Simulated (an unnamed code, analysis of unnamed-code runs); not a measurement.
# Migration in MgIn2S4 (Fd-3m): V_S hop (3.6 Å), charge +2, part 3 of 3

How high is the barrier when S changes place in MgIn2S4 (Fd-3m)? The case: V_S hop (3.6 Å), charge +2, in a cell of 112 host atoms with 1 S taken out.

unnamed code; plane-wave PAW DFT, PBEsol; nudged elastic band between two relaxed defect structures at fixed charge in a uniform background.

So far: The structure; Relaxation of the start point, charge +2; Relaxation of the end point, charge +2; Nudged elastic band, charge +2.

**4. Nudged elastic band, charge +2 (continued)**

Track of the atom that was set to move:

```tsv
image	x (Å)	y (Å)	z (Å)	nearest neighbour	distance (Å)
0	9.492	11.96	11.96	Mg	2.532
1	8.979	11.54	11.54	In	2.453
2	8.501	10.75	10.75	In	2.401
3	8.971	9.971	9.971	In	2.456
4	9.493	9.562	9.562	Mg	2.532
```

The band met its tolerance of 0.04 eV/Å after 11 iterations, with image 2 on top (the start counts as 0). S62, which moves farthest between the ends, has 1 Mg at 2.53 Å and 3 In at 2.57 to 2.64 Å nearest at the start and 2 In at 2.40 Å at the top.

**5. Single point at the top of the path, PBEsol**

A single point at the top of the band gives the levels near the gap and the populations there.

This step: plane-wave PAW DFT, PBEsol; single point of a defect supercell on a structure of the PBEsol path.

qp2_c112k1s.top.probe/input.yaml

```yaml
crystal:
  lattice:
    - [0.0, 10.75817517, 10.75817517]
    - [10.75817517, 0.0, 10.75817517]
    - [10.75817517, 10.75817517, 0.0]
  atoms:
    - { symbol: Mg, position: [0.25189502, 0.24835669, 0.24837274] }
    - { symbol: Mg, position: [0.36038812, 0.35450943, 0.35450469] }
[... 19 atom lines left out ...]
    - { symbol: S, position: [0.44579347, 0.17803337, 0.68945935] }
    - { symbol: S, position: [0.44292401, 0.44185434, 0.67269567] }
[... 12 atom lines left out ...]
    - { symbol: S, position: [0.44571358, 0.68947277, 0.17801927] }
[... 4 atom lines left out ...]
    - { symbol: S, position: [0.44294524, 0.67267914, 0.44182718] }
[... 5 atom lines left out ...]
    - { symbol: In, position: [0.30454766, 0.57409182, 0.57409847] }
[... 8 atom lines left out ...]
    - { symbol: Mg, position: [0.73737486, 0.26283917, 0.26284241] }
[... 5 atom lines left out ...]
    - { symbol: S, position: [0.60442439, 0.39514809, 0.39505626] }
[... 4 atom lines left out ...]
    - { symbol: S, position: [0.69259561, 0.45838115, 0.15679195] }
    - { symbol: S, position: [0.69258766, 0.15679909, 0.45838945] }
[... 5 atom lines left out ...]
    - { symbol: In, position: [0.56140482, 0.29341055, 0.58393992] }
[... 12 atom lines left out ...]
    - { symbol: In, position: [0.56138568, 0.58407578, 0.29331169] }
[... 12 atom lines left out ...]
    - { symbol: In, position: [0.54725732, 0.57424676, 0.57425187] }
[... 10 atom lines left out ...]
    - { symbol: S, position: [0.9429841, 0.67835429, 0.9389478] }
total_charge: 2
basis:
  ecutwfc: 420
  xc_grid: 2
hamiltonian:
  xc: pbesol
kpoints:
  mp_grid: { grid: [1, 1, 1], shift: [0.25, 0.25, 0.25] }
scf:
  occupations: { method: fixed }
  max_iter: 100
output:
  forces: true
  eigenvalues: true
  eigenstates: { localisation: true }
  populations: true
  write_density: true
  write_potential: true
  volumetric_format: npy
  elf: true
checkpoint:
  write: "../qp2_c112k1s.top.probe.run"
  compress: false
  write_wavefunctions: false
  write_every: 100000
```

Started as:

```bash
dft run input.yaml --threads 32 --pin off --max-ram 84787MiB --backend cuda --events-out ev --progress --plain --runs-dir out --max-vram 78GiB
```

Numbers of over 12 decimals in the logs are rounded to 6 here.

What it wrote:

```text
[...]
Crystal: 111 atoms, lattice volume = 2490.267 Å³
Basis set: ecut = 420 eV, 48767 PW (Γ), exchange–correlation on 216×216×216 points (8 copies of the dense FFT grid, shifted against one another)
Bands: 587, of which v1, the nominal top of the filled ones, is band 476 counted from 1 (475 counted from 0)
Symmetry: 1 space group operations
[...]
k-points: 1
[...]
SCF iter   1: F=—  HF=-263258.656957 eV  |F-HF|=—  |Δ(HF+E_count)|=         —  Δρ=4.76e-3  dr2=1.26e0  ethr=1.77e-3  ⟨swp⟩=5.0  Hψ=1803  notcnv=0  defer=108
[...]
SCF iter   9: F=-263258.293404 eV  HF=-263258.293404 eV  |F-HF|=3.96e-8  |Δ(HF+E_count)|=   3.88e-7  Δρ=7.52e-7  dr2=3.58e-8  ethr=1.05e-11  ⟨swp⟩=23.0  Hψ=5615  notcnv=0
SCF 1 converged in 9 iterations: F = -263258.293404 eV  dr2 = 3.58e-8
[...]
SCF converged after 9 iterations
[...]
--- Löwdin populations: 111 sites ---
  site symbol       q [e]
     0     Mg      8.5742
     1     Mg      8.5429
  [... 20 atoms left out ...]
    22      S      6.4478
  [... 17 atoms left out ...]
    40      S      6.4477
  [... 5 atoms left out ...]
    46     In     12.4899
  [... 8 atoms left out ...]
    55     Mg      8.5486
  [... 5 atoms left out ...]
    61      S      6.4116
  [... 4 atoms left out ...]
    66      S      6.4902
    67      S      6.4903
  [... 5 atoms left out ...]
    73     In     12.5371
  [... 12 atoms left out ...]
    86     In     12.5370
  [... 12 atoms left out ...]
    99     In     12.4902
  [... 11 atoms left out ...]
  spilling = 0.004329 (of n_electrons = 952.000000)
```

Elapsed: 4.1 s, on 1 × NVIDIA GB200 with 32 threads of Arm Neoverse V2, shared host; peak memory 2.3 GiB.

Numbers from this step:

| Item | Value |
| --- | --- |
| free energy | -263258.2934 eV |

From eigenstates.tsv, first k-point; energies on the run's zero. The participation number counts the atoms that a state is spread over, of 111; bands count from 0.

```tsv
spin	band	energy (eV)	occupation	participation	largest share on	share
both	470	5.741	2.00	35.9	S8	0.07
both	471	5.775	2.00	16.1	S48	0.11
both	472	5.779	2.00	28.6	S62	0.09
both	473	5.784	2.00	28.4	S63	0.07
both	474	5.798	2.00	18.0	S63	0.13
both	475	6.027	2.00	8.6	S67	0.22
both	476	7.653	0.00	70.9	In100	0.04
both	477	7.694	0.00	87.7	In47	0.03
both	478	7.827	0.00	76.9	In73	0.03
both	479	7.893	0.00	89.0	S62	0.02
both	480	8.338	0.00	19.6	In100	0.12
```

Under PBEsol at one point at (¼, ¼, ¼), the highest filled state is spread over 9 of 111 atoms, and the lowest empty one, 1.63 eV above it, is spread over 71 of 111 atoms.

Löwdin populations of the atoms near the centre, and their excess over far atoms of the same element, which can also hold differences between inequivalent host sites (the log counts sites from 0):

```tsv
atom	distance from the centre (Å)	electrons	excess
S62	0.99	6.412	-0.104
In74	2.21	12.537	0.010
In87	2.21	12.537	0.010
S41	3.05	6.448	-0.068
S23	3.05	6.448	-0.068
In47	3.40	12.490	-0.038
In100	3.41	12.490	-0.037
S68	3.68	6.490	-0.025
```

The distance between the highest filled and the lowest empty level goes from 1.70 eV at the start to 1.63 eV at the top.

**6. What came out**

| Quantity | Value |
| --- | --- |
| barrier forward | 1.52 eV |
| barrier backward | 1.52 eV |
| end less start | 0.00 eV |
| hop length | 3.39 Å |
| band iterations, as the log counts them | 11 |

What this shows: The top of the band lies 1.52 eV above the start and 1.52 eV above the end, which are alike in energy and neighbours. With an assumed prefactor of 1e13 per second it gives one hop a second along this one path at about 590 K; whether such hops link up through the crystal wasn't checked. The order of the top as a saddle was not checked for all atoms, so a bent path could be lower. No image-charge correction is applied; it largely cancels along a path if the charge stays localised alike. Limits: one k-point off the zone centre stands for the whole zone; spin–orbit coupling, which can matter with heavy atoms, is left out.

[Logs are printed without paths, hosts, clocks, repeated set-up lines and the standing remarks that a program may print on its own settings, such as how far it seeks lower states.]

[Hosts, paths, dates, database ids (printed as entryN), source tags and the programs' standing remarks are cut or masked in the printed files.]
